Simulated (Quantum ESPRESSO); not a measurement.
# InP (F-43m): phonons by level of theory, part 2 of 4

How much do the vibrations of InP (F-43m) move from one level of theory to another?

Quantum ESPRESSO 7.5; DFT LDA, scalar-relativistic, plane waves, PseudoDojo norm-conserving pseudopotentials.

So far. Step 2 (A probe with smearing): A gap of 0.48 eV opens on this mesh, so the crystal is taken as an insulator; the start stands at -1.4 GPa. Step 4 (Self-consistent run for the response): The cell stands at -0.001 GPa, close enough for phonons.

The database entry behind the starting cell differs from later determinations by our own check (0.1 to 0.3 % short, probably kX units), so it need not match the best structure at ambient conditions.

### 5. Zone-centre response

At q = 0 one unit cell holds all displacements; symmetry groups them into irreducible representations that are solved one by one. The response to a field gives ε∞ and the Born charges, which polar modes need.

Input file ph.in:

```
phonons
&inputph
   prefix = 'x'
   outdir = './tmp'
   fildyn = 'g.dyn'
   tr2_ph = 1.0d-18
   epsil = .true.
/
0.000000000000 0.000000000000 0.000000000000
```

Started as:

```console
$ OMP_NUM_THREADS=1 mpirun -n 4 ph.x -nk 4 -in ph.in > ph.out
```

The log of the run:

```text
[banners, grids, parts of the stress and lines that vanish by symmetry left out]
[banner, memory and clock lines left out]
Program PHONON v.7.5

     ./tmp/x.save/

     IMPORTANT: XC functional enforced from input :
     Exchange-correlation= PW
                           (   1   4   0   0   0   0   0)
     Any further DFT definition will be discarded
     Please, verify this is what you really want

     G-vector sticks info

     Reading collected, re-writing distributed wavefunctions in ./tmp/

     Number and degeneracy of irreps per q-point
       N         xq(1)         xq(2)         xq(3)   N irreps
       1   0.000000000   0.000000000   0.000000000       2
        3   3

     Calculation of q =    0.0000000   0.0000000   0.0000000

     phonons

     bravais-lattice index     =            0
     lattice parameter (alat)  =       7.7804  a.u.
     unit-cell volume          =     333.0308 (a.u.)^3
     number of atoms/cell      =            2
     number of atomic types    =            2
     kinetic-energy cut-off    =      70.0000  Ry
     charge density cut-off    =     280.0000  Ry
     convergence threshold     =      1.0E-18
     beta                      =       0.7000
     number of iterations used =            4
     Exchange-correlation= PW
                           (   1   4   0   0   0   0   0)

     celldm(1)=    7.78036  celldm(2)=    0.00000  celldm(3)=    0.00000
     celldm(4)=    0.00000  celldm(5)=    0.00000  celldm(6)=    0.00000

     crystal axes: (cart. coord. in units of alat)
               a(1) = (  0.0000  0.7071  0.7071 )
               a(2) = (  0.7071  0.0000  0.7071 )
               a(3) = (  0.7071  0.7071  0.0000 )

     reciprocal axes: (cart. coord. in units 2 pi/alat)
               b(1) = ( -0.7071  0.7071  0.7071 )
               b(2) = (  0.7071 -0.7071  0.7071 )
               b(3) = (  0.7071  0.7071 -0.7071 )

     Atoms inside the unit cell:

     Cartesian axes

     site n.  atom      mass           positions (alat units)
        1  In    114.8180   tau(    1) = (    0.00000    0.00000    0.00000  )
        2  P      30.9738   tau(    2) = (    0.35355    0.35355    0.35355  )

     Computing dynamical matrix for
                    q = (   0.0000000   0.0000000   0.0000000 )

     25 Sym.Ops. (with q -> -q+G )

     G cutoff =  429.3366  (  26301 G-vectors)     FFT grid: ( 45, 45, 45)
     number of k points=    47
                       cart. coord. in units 2pi/alat
        k(    1) = (   0.0000000   0.0000000   0.0000000), wk =   0.0020000
        k(    2) = (   0.0707107   0.0707107  -0.0707107), wk =   0.0160000
        k(    3) = (   0.1414214   0.1414214  -0.1414214), wk =   0.0160000
        [... further k-points left out ...]

     PseudoPot. # 1 for In read from file:
     ./pseudo/In.upf
     Pseudo is Norm-conserving + core correction, Zval = 13.0
     Using radial grid of 1894 points,  6 beta functions with:
                l(1) =   0
                l(2) =   0
                l(3) =   1
                l(4) =   1
                l(5) =   2
                l(6) =   2

     PseudoPot. # 2 for P  read from file:
     ./pseudo/P.upf
     Pseudo is Norm-conserving + core correction, Zval =  5.0
     Using radial grid of 1298 points,  6 beta functions with:
                l(1) =   0
                l(2) =   0
                l(3) =   1
                l(4) =   1
                l(5) =   2
                l(6) =   2

     Mode symmetry, T_d (-43m)  point group:

     Electric field:
     Dielectric constant
     Born effective charges as d Force / d E

     Atomic displacements:
     There are    2 irreducible representations

     Representation     1      3 modes -  To be done

     Representation     2      3 modes -  To be done

     Alpha used in Ewald sum =   2.8000

     Electric Fields Calculation

      iter #   1   av.it.:   8.6
      thresh= 1.000E-02 alpha_mix =  0.700 |ddv_scf|^2 =  1.730E-07

      iter #   2   av.it.:  15.7
      thresh= 4.160E-05 alpha_mix =  0.700 |ddv_scf|^2 =  1.650E-08

      iter #   3   av.it.:  15.7
      thresh= 1.285E-05 alpha_mix =  0.700 |ddv_scf|^2 =  2.708E-10

      iter #   4   av.it.:  16.3
      thresh= 1.645E-06 alpha_mix =  0.700 |ddv_scf|^2 =  4.114E-11

      iter #   5   av.it.:  15.7
      thresh= 6.414E-07 alpha_mix =  0.700 |ddv_scf|^2 =  8.320E-13

      iter #   6   av.it.:  15.2
      thresh= 9.121E-08 alpha_mix =  0.700 |ddv_scf|^2 =  1.159E-14

      iter #   7   av.it.:  15.6
      thresh= 1.076E-08 alpha_mix =  0.700 |ddv_scf|^2 =  2.446E-16

      iter #   8   av.it.:  15.9
      thresh= 1.564E-09 alpha_mix =  0.700 |ddv_scf|^2 =  4.654E-19

     End of electric fields calculation

          Dielectric constant in cartesian axis

          (      14.633292842       0.000000000       0.000000000 )
          (      -0.000000000      14.633292842      -0.000000000 )
          (      -0.000000000      -0.000000000      14.633292842 )

          Effective charges (d Force / dE) in cartesian axis without acoustic sum rule applied (asr)

           atom    1  In    Mean Z*:        2.47861
      Ex  (        2.47861        0.00000       -0.00000 )
      Ey  (        0.00000        2.47861       -0.00000 )
      Ez  (        0.00000       -0.00000        2.47861 )
           atom    2  P     Mean Z*:       -2.53302
      Ex  (       -2.53302       -0.00000        0.00000 )
      Ey  (        0.00000       -2.53302        0.00000 )
      Ez  (       -0.00000        0.00000       -2.53302 )

          Effective charges Sum: Mean:       -0.05440
             -0.05440        0.00000        0.00000
              0.00000       -0.05440        0.00000
             -0.00000        0.00000       -0.05440

          Effective charges (d Force / dE) in cartesian axis with asr applied:
           atom    1  In    Mean Z*:        2.50581
      E*x (        2.50581        0.00000       -0.00000 )
      E*y (        0.00000        2.50581       -0.00000 )
      E*z (        0.00000       -0.00000        2.50581 )
           atom    2  P     Mean Z*:       -2.50581
      E*x (       -2.50581       -0.00000        0.00000 )
      E*y (       -0.00000       -2.50581        0.00000 )
      E*z (       -0.00000        0.00000       -2.50581 )

     Representation #   1 modes #   1   2   3

     Self-consistent Calculation

      iter #   1   av.it.:   7.0
      thresh= 1.000E-02 alpha_mix =  0.700 |ddv_scf|^2 =  5.451E-08

      iter #   2   av.it.:  16.0
      thresh= 2.335E-05 alpha_mix =  0.700 |ddv_scf|^2 =  6.567E-09

      iter #   3   av.it.:  15.9
      thresh= 8.104E-06 alpha_mix =  0.700 |ddv_scf|^2 =  8.615E-11

      iter #   4   av.it.:  16.3
      thresh= 9.282E-07 alpha_mix =  0.700 |ddv_scf|^2 =  1.096E-11

      iter #   5   av.it.:  16.1
      thresh= 3.310E-07 alpha_mix =  0.700 |ddv_scf|^2 =  3.899E-14

      iter #   6   av.it.:  15.9
      thresh= 1.975E-08 alpha_mix =  0.700 |ddv_scf|^2 =  2.971E-16

[...]
End of self-consistent calculation

     Convergence has been achieved

     Representation #   2 modes #   4   5   6

     Self-consistent Calculation

[...]
iter #   3   av.it.:  16.1
      thresh= 7.660E-05 alpha_mix =  0.700 |ddv_scf|^2 =  4.237E-10

      iter #   4   av.it.:  16.2
      thresh= 2.058E-06 alpha_mix =  0.700 |ddv_scf|^2 =  7.915E-12

      iter #   5   av.it.:  15.3
      thresh= 2.813E-07 alpha_mix =  0.700 |ddv_scf|^2 =  7.370E-13

      iter #   6   av.it.:  15.9
      thresh= 8.585E-08 alpha_mix =  0.700 |ddv_scf|^2 =  3.716E-15

      iter #   7   av.it.:  15.4
      thresh= 6.096E-09 alpha_mix =  0.700 |ddv_scf|^2 =  1.100E-16

      iter #   8   av.it.:  15.9
      thresh= 1.049E-09 alpha_mix =  0.700 |ddv_scf|^2 =  1.699E-18

      iter #   9   av.it.:  15.7
      thresh= 1.304E-10 alpha_mix =  0.700 |ddv_scf|^2 =  7.026E-20

     End of self-consistent calculation

     Convergence has been achieved

     Number of q in the star =    1
     List of q in the star:
          1   0.000000000   0.000000000   0.000000000

          Dielectric constant in cartesian axis

          (      14.633292842       0.000000000       0.000000000 )
          (      -0.000000000      14.633292842      -0.000000000 )
          (      -0.000000000      -0.000000000      14.633292842 )

          Effective charges (d Force / dE) in cartesian axis without acoustic sum rule applied (asr)

           atom    1  In    Mean Z*:        2.47861
      Ex  (        2.47861        0.00000       -0.00000 )
      Ey  (        0.00000        2.47861       -0.00000 )
      Ez  (        0.00000       -0.00000        2.47861 )
           atom    2  P     Mean Z*:       -2.53302
      Ex  (       -2.53302       -0.00000        0.00000 )
      Ey  (        0.00000       -2.53302        0.00000 )
      Ez  (       -0.00000        0.00000       -2.53302 )

          Effective charges Sum: Mean:       -0.05440
             -0.05440        0.00000        0.00000
              0.00000       -0.05440        0.00000
             -0.00000        0.00000       -0.05440

          Effective charges (d Force / dE) in cartesian axis with asr applied:
           atom    1  In    Mean Z*:        2.50581
      E*x (        2.50581        0.00000       -0.00000 )
      E*y (        0.00000        2.50581       -0.00000 )
      E*z (        0.00000       -0.00000        2.50581 )
           atom    2  P     Mean Z*:       -2.50581
      E*x (       -2.50581       -0.00000        0.00000 )
      E*y (       -0.00000       -2.50581        0.00000 )
      E*z (       -0.00000        0.00000       -2.50581 )

     Diagonalizing the dynamical matrix

     q = (    0.000000000   0.000000000   0.000000000 )

 **************************************************************************
     freq (    1) =       0.039983 [THz] =       1.333685 [cm-1]
     freq (    2) =       0.039983 [THz] =       1.333685 [cm-1]
     freq (    3) =       0.039983 [THz] =       1.333685 [cm-1]
     freq (    4) =       9.120167 [THz] =     304.216015 [cm-1]
     freq (    5) =       9.120167 [THz] =     304.216015 [cm-1]
     freq (    6) =       9.120167 [THz] =     304.216015 [cm-1]
 **************************************************************************

     Mode symmetry, T_d (-43m)  point group:

     freq (   1-   3) =          1.3  [cm-1]   --> T_2  G_15 P_4   I+R
     freq (   4-   6) =        304.2  [cm-1]   --> T_2  G_15 P_4   I+R
```

Run time: 9.7 min. Hardware: 4 MPI ranks of Intel Xeon at 2.50GHz (Skylake/Cascade Lake), shared host.

This step gave:

* miss of the charge sum rule: 0.05441 e
* largest acoustic frequency at the zone centre before the sum rule: 1.33 cm⁻¹
* highest optical zone-centre mode (no LO-TO term): 304.2 cm⁻¹
* lowest optical zone-centre mode: 304.2 cm⁻¹
* mean high-frequency dielectric constant: 14.63
* largest Born charge in size (third of the trace): 2.533 e

Born charge (rows field, columns displacement), before the sum rule (e), principal values of the symmetric part by kind of site:

```tsv
atom	atoms with these values	low	middle	high	mean
In1	1	2.48	2.48	2.48	2.48
P2	1	-2.53	-2.53	-2.53	-2.53
```

In full for In1:

```
2.48 0.00 0.00
0.00 2.48 0.00
0.00 0.00 2.48
```

High-frequency dielectric tensor:

```
14.63  0.00  0.00
 0.00 14.63  0.00
 0.00  0.00 14.63
```

The acoustic modes at Γ come out as far as 1.3 cm⁻¹ from zero, where they should vanish, a small numerical error; the Born charges miss their sum rule by 0.054 e, too much: mesh or cutoff is short for the field response.

### 6. Modes with the sum rule

A rigid shift of the crystal must cost nothing, but grids and finite bases break this; the acoustic sum rule is imposed before the matrix is diagonalised again. With Born charges the intensities follow, and the static dielectric tensor.

Input file dynmat.in:

```
&input
   fildyn = 'g.dyn'
   asr = 'simple'
   fileig = 'dynmat.eig'
   lperm = .true.
/
```

Started as:

```console
$ dynmat.x -in dynmat.in > dynmat.out
```

The log of the run:

```text
[banner, memory and clock lines left out]
Program DYNMAT v.7.5

     Reading Dynamical Matrix from file g.dyn
     ...Force constants read
     ...epsilon and Z* read
     A direction for q was not specified:TO-LO splitting will be absent

     Polarizability (A^3 units)
     multiply by 0.180361 for Clausius-Mossotti correction
        53.540045   -0.000000   -0.000000
         0.000000   53.540045   -0.000000
         0.000000   -0.000000   53.540045

     IR activities are in (D/A)^2/amu units

# mode   [cm-1]    [THz]      IR
    1     -0.00   -0.0000    0.0000
    2      0.00    0.0000    0.0000
    3      0.00    0.0000    0.0000
    4    304.21    9.1201    5.9388
    5    304.21    9.1201    5.9388
    6    304.21    9.1201    5.9388

Electronic dielectric permittivity tensor (relative, adimensional)
        14.633293   -0.000000   -0.000000
         0.000000   14.633293   -0.000000
         0.000000   -0.000000   14.633293

 ... with zone-center polar mode contributions
        17.406629   -0.000000    0.000000
        -0.000000   17.406629    0.000000
         0.000000    0.000000   17.406629
```

Run time: 0.72 s. Hardware: 1 thread.

This step gave:

| Property | Result |
| --- | --- |
| mean static dielectric constant | 17.41 |

Unit eigenvectors of the mass-weighted matrix after the sum rule; no LO-TO term. The modes at Γ (shares of kinetic energy by element, %):

```tsv
mode	frequency (cm⁻¹)	symmetry	In %	P %
1	0.0	acoustic	79	21
2	0.0	acoustic	79	21
3	0.0	acoustic	79	21
4	304.2	T2	21	79
5	304.2	T2	21	79
6	304.2	T2	21	79
```

Displacements in mode 5 (304.2 cm⁻¹), the largest set to 1:
```
In1  0.00 -0.27  0.00
P2   0.00  1.00  0.00
```

Degenerate modes summed, no LO-TO term. Lines of the infrared spectrum (strongest = 100):

```tsv
position (cm⁻¹)	lines merged	label	IR intensity, relative
304	3	T2	100
```

Static dielectric tensor (ions relaxed, fixed cell):

```
17.41  0.00  0.00
 0.00 17.41  0.00
 0.00  0.00 17.41
```

The rule moves no optical mode by more than 0.1 cm⁻¹.

### 7. Modes along a direction of q (1 0 0)

A longitudinal polar mode sets up a macroscopic field that stiffens it; the term hangs on the direction from which q goes to zero.

Input file dynmat.in:

```
&input
   fildyn = 'g.dyn'
   asr = 'simple'
   fileig = 'dynmat.eig'
   q(1) = 1.0
   q(2) = 0.0
   q(3) = 0.0
/
```

Started as:

```console
$ dynmat.x -in dynmat.in > dynmat.out
```

The log of the run:

```text
[banner, memory and clock lines left out]
Program DYNMAT v.7.5

     Reading Dynamical Matrix from file g.dyn
     ...Force constants read
     ...epsilon and Z* read

     Polarizability (A^3 units)
     multiply by 0.180361 for Clausius-Mossotti correction
        53.540045   -0.000000   -0.000000
         0.000000   53.540045   -0.000000
         0.000000   -0.000000   53.540045

     IR activities are in (D/A)^2/amu units

# mode   [cm-1]    [THz]      IR
    1     -0.00   -0.0000    0.0000
    2      0.00    0.0000    0.0000
    3      0.00    0.0000    0.0000
    4    304.21    9.1201    5.9388
    5    304.21    9.1201    5.9388
    6    331.79    9.9469    5.9388
```

Elapsed: 0.64 s, on 1 thread.

Read from the output:

| Item | Value |
| --- | --- |
| highest mode moved by the LO-TO term | 331.8 cm⁻¹ |

Zone-centre frequencies as printed; negative means imaginary. Modes:

```tsv
mode	frequency (cm⁻¹)
1	0
2	0
3	0
4	304.2
5	304.2
6	331.8
```

The field moves one mode, from 304 to 332 cm⁻¹; the others stay.

### 8. Relaxing the cell and atoms, PBE, PseudoDojo NC

Each level has its own equilibrium cell, and frequencies belong to that cell.

The potential files change with the level, under the same file names as before.

This step: DFT PBE, scalar-relativistic, plane waves, PseudoDojo norm-conserving pseudopotentials (Quantum ESPRESSO 7.5).

Input file relax.in:

```
&control
   calculation = 'vc-relax'
   prefix = 'x'
   outdir = './tmp'
   pseudo_dir = './pseudo'
   tprnfor = .true.
   tstress = .true.
   forc_conv_thr = 2.0d-05
   etot_conv_thr = 1.0d-07
   nstep = 40
/
&system
   ibrav = 0
   nat = 2
   ntyp = 2
   ecutwfc = 84
   occupations = 'fixed'
   nbnd = 11
/
&electrons
   conv_thr = 1.0d-11
   mixing_beta = 0.7
   electron_maxstep = 100
/
&ions
/
&cell
   press_conv_thr = 0.2
/
ATOMIC_SPECIES
 In    114.8180  In.upf
 P      30.9738  P.upf
CELL_PARAMETERS angstrom
     0.000000000    2.911293188    2.911293188
     2.911293188    0.000000000    2.911293188
     2.911293188    2.911293188    0.000000000
ATOMIC_POSITIONS crystal
 In     0.000000000   0.000000000   0.000000000
 P      0.250000000   0.250000000   0.250000000
K_POINTS automatic
 8 8 8 0 0 0
```

Started as:

```console
$ OMP_NUM_THREADS=1 mpirun -n 4 pw.x -nk 4 -in relax.in > relax.out
```

The log of the run:

```text
[banners, grids, parts of the stress and lines that vanish by symmetry left out]
[banner, memory and clock lines left out]
Program PWSCF v.7.5

[...]
kinetic-energy cutoff     =      84.0000  Ry
     charge density cutoff     =     336.0000  Ry
     scf convergence threshold =      1.0E-11
[...]
energy convergence thresh.=      1.0E-07
     force convergence thresh. =      2.0E-05
     press convergence thresh. =      2.0E-01
     Exchange-correlation= PBE
                           (   1   4   3   4   0   0   0)
[...]
24 Sym. Ops. (no inversion) found
[...]
number of k points=    29
[...]
End of self-consistent calculation
[...]
highest occupied, lowest unoccupied level (ev):     7.3981    8.2176
!    total energy              =    -146.78562162 Ry
[...]
convergence has been achieved in  10 iterations
[...]
kinetic-energy cutoff     =      84.0000  Ry
     charge density cutoff     =     336.0000  Ry
     scf convergence threshold =      1.0E-13
[...]
press convergence thresh. =      2.0E-01
     Exchange-correlation= PBE
                           (   1   4   3   4   0   0   0)
[...]
24 Sym. Ops. (no inversion) found
[...]
number of k points=    29
[...]
c_bands:  1 eigenvalues not converged
[...]
End of self-consistent calculation
[...]
highest occupied, lowest unoccupied level (ev):     6.5094    6.9423
!    total energy              =    -146.78945667 Ry
[...]
convergence has been achieved in  15 iterations
[...]
atom    1 type  1   force =     0.00000000    0.00000000   -0.00000000
     atom    2 type  2   force =    -0.00000000   -0.00000000    0.00000000
     Total force =     0.000000     Total SCF correction =     0.000000
[...]
total   stress  (Ry/bohr**3)                   (kbar)     P=        0.05
[...]
XML data file, charge density, pseudopotentials, collected wavefunctions
```

Elapsed: 1.9 min, on 4 MPI ranks.

Step by step:

```tsv
step	energy less that of the first step (eV)	largest force (eV/Å)	pressure (GPa)	volume (Å³)
1	0.0000	0.0000	4.95	49.35
2	-0.0310	0.0000	3.00	50.61
3	-0.0488	0.0000	1.11	52.01
4	-0.0520	0.0000	0.08	52.88
5	-0.0521	0.0000	0.00	52.95
6	-0.0521	0.0000	0.00	52.95
7	-0.0522	0.0000	0.01	52.95
```

```tsv
conventional cell, symmetrised	before	after	change
a (Å)	5.823	5.961	+2.4 %
b (Å)	5.823	5.961	+2.4 %
c (Å)	5.823	5.961	+2.4 %
volume (Å³/atom)	24.68	26.48	+7.3 %
```

The relaxed structure:

```xyz
2
Lattice="0.0000 2.9804 2.9804 2.9804 0.0000 2.9804 2.9804 2.9804 0.0000" Properties=species:S:1:pos:R:3 pbc="T T T"
In    0.0000    0.0000    0.0000
P     1.4902    1.4902    1.4902
```

Read from the output:

```
volume per atom   : 26.48 Å³
pressure          : 0.005 GPa
gap on the k-mesh : 0.4329 eV
```

The volume changes by +7.3 % from the cell with which this run began.

### 9. Ground state, PBE, PseudoDojo NC

Input file scf.in:

```
&control
   calculation = 'scf'
   prefix = 'x'
   outdir = './tmp'
   pseudo_dir = './pseudo'
   tprnfor = .true.
   tstress = .true.
/
&system
   ibrav = 0
   nat = 2
   ntyp = 2
   ecutwfc = 70.0
   occupations = 'fixed'
   nbnd = 11
/
&electrons
   conv_thr = 1.0d-12
   mixing_beta = 0.7
   electron_maxstep = 100
/
ATOMIC_SPECIES
 In    114.8180  In.upf
 P      30.9738  P.upf
CELL_PARAMETERS angstrom
     0.000000000    2.980437848    2.980437848
     2.980437848    0.000000000    2.980437848
     2.980437848    2.980437848    0.000000000
ATOMIC_POSITIONS crystal
 In     0.000000000   0.000000000   0.000000000
 P      0.250000000   0.250000000   0.250000000
K_POINTS automatic
 10 10 10 0 0 0
```

Started as:

```console
$ OMP_NUM_THREADS=1 mpirun -n 4 pw.x -nk 4 -in scf.in > scf.out
```

The log of the run:

```text
[banners, grids, parts of the stress and lines that vanish by symmetry left out]
[banner, memory and clock lines left out]
Program PWSCF v.7.5

[...]
kinetic-energy cutoff     =      70.0000  Ry
     charge density cutoff     =     280.0000  Ry
     scf convergence threshold =      1.0E-12
[...]
Exchange-correlation= PBE
                           (   1   4   3   4   0   0   0)
[...]
24 Sym. Ops. (no inversion) found
[...]
number of k points=    47
[...]
End of self-consistent calculation
[...]
highest occupied, lowest unoccupied level (ev):     6.5081    6.9415
!    total energy              =    -146.78955227 Ry
[...]
convergence has been achieved in  11 iterations
[...]
atom    1 type  1   force =     0.00000000   -0.00000000   -0.00000000
     atom    2 type  2   force =    -0.00000000    0.00000000   -0.00000000
     Total force =     0.000000     Total SCF correction =     0.000000
[...]
total   stress  (Ry/bohr**3)                   (kbar)     P=        0.12
[...]
XML data file, charge density, pseudopotentials, collected wavefunctions
```

Elapsed: 30 s, on 4 MPI ranks; 2 min of CPU time.

This step gave:

* pressure: 0.01200 GPa
* gap on the k-mesh: 0.4334 eV

[end of part 2 of 4]

[Host names and launcher messages were left out of these logs when they were recorded.]

[Logs are printed without paths, hosts, clocks, repeated set-up lines and the standing remarks that a program may print on its own settings, such as how far it seeks lower states.]

[Hosts, paths, dates, database ids (printed as entryN), source tags and the programs' standing remarks are cut or masked in the printed files.]
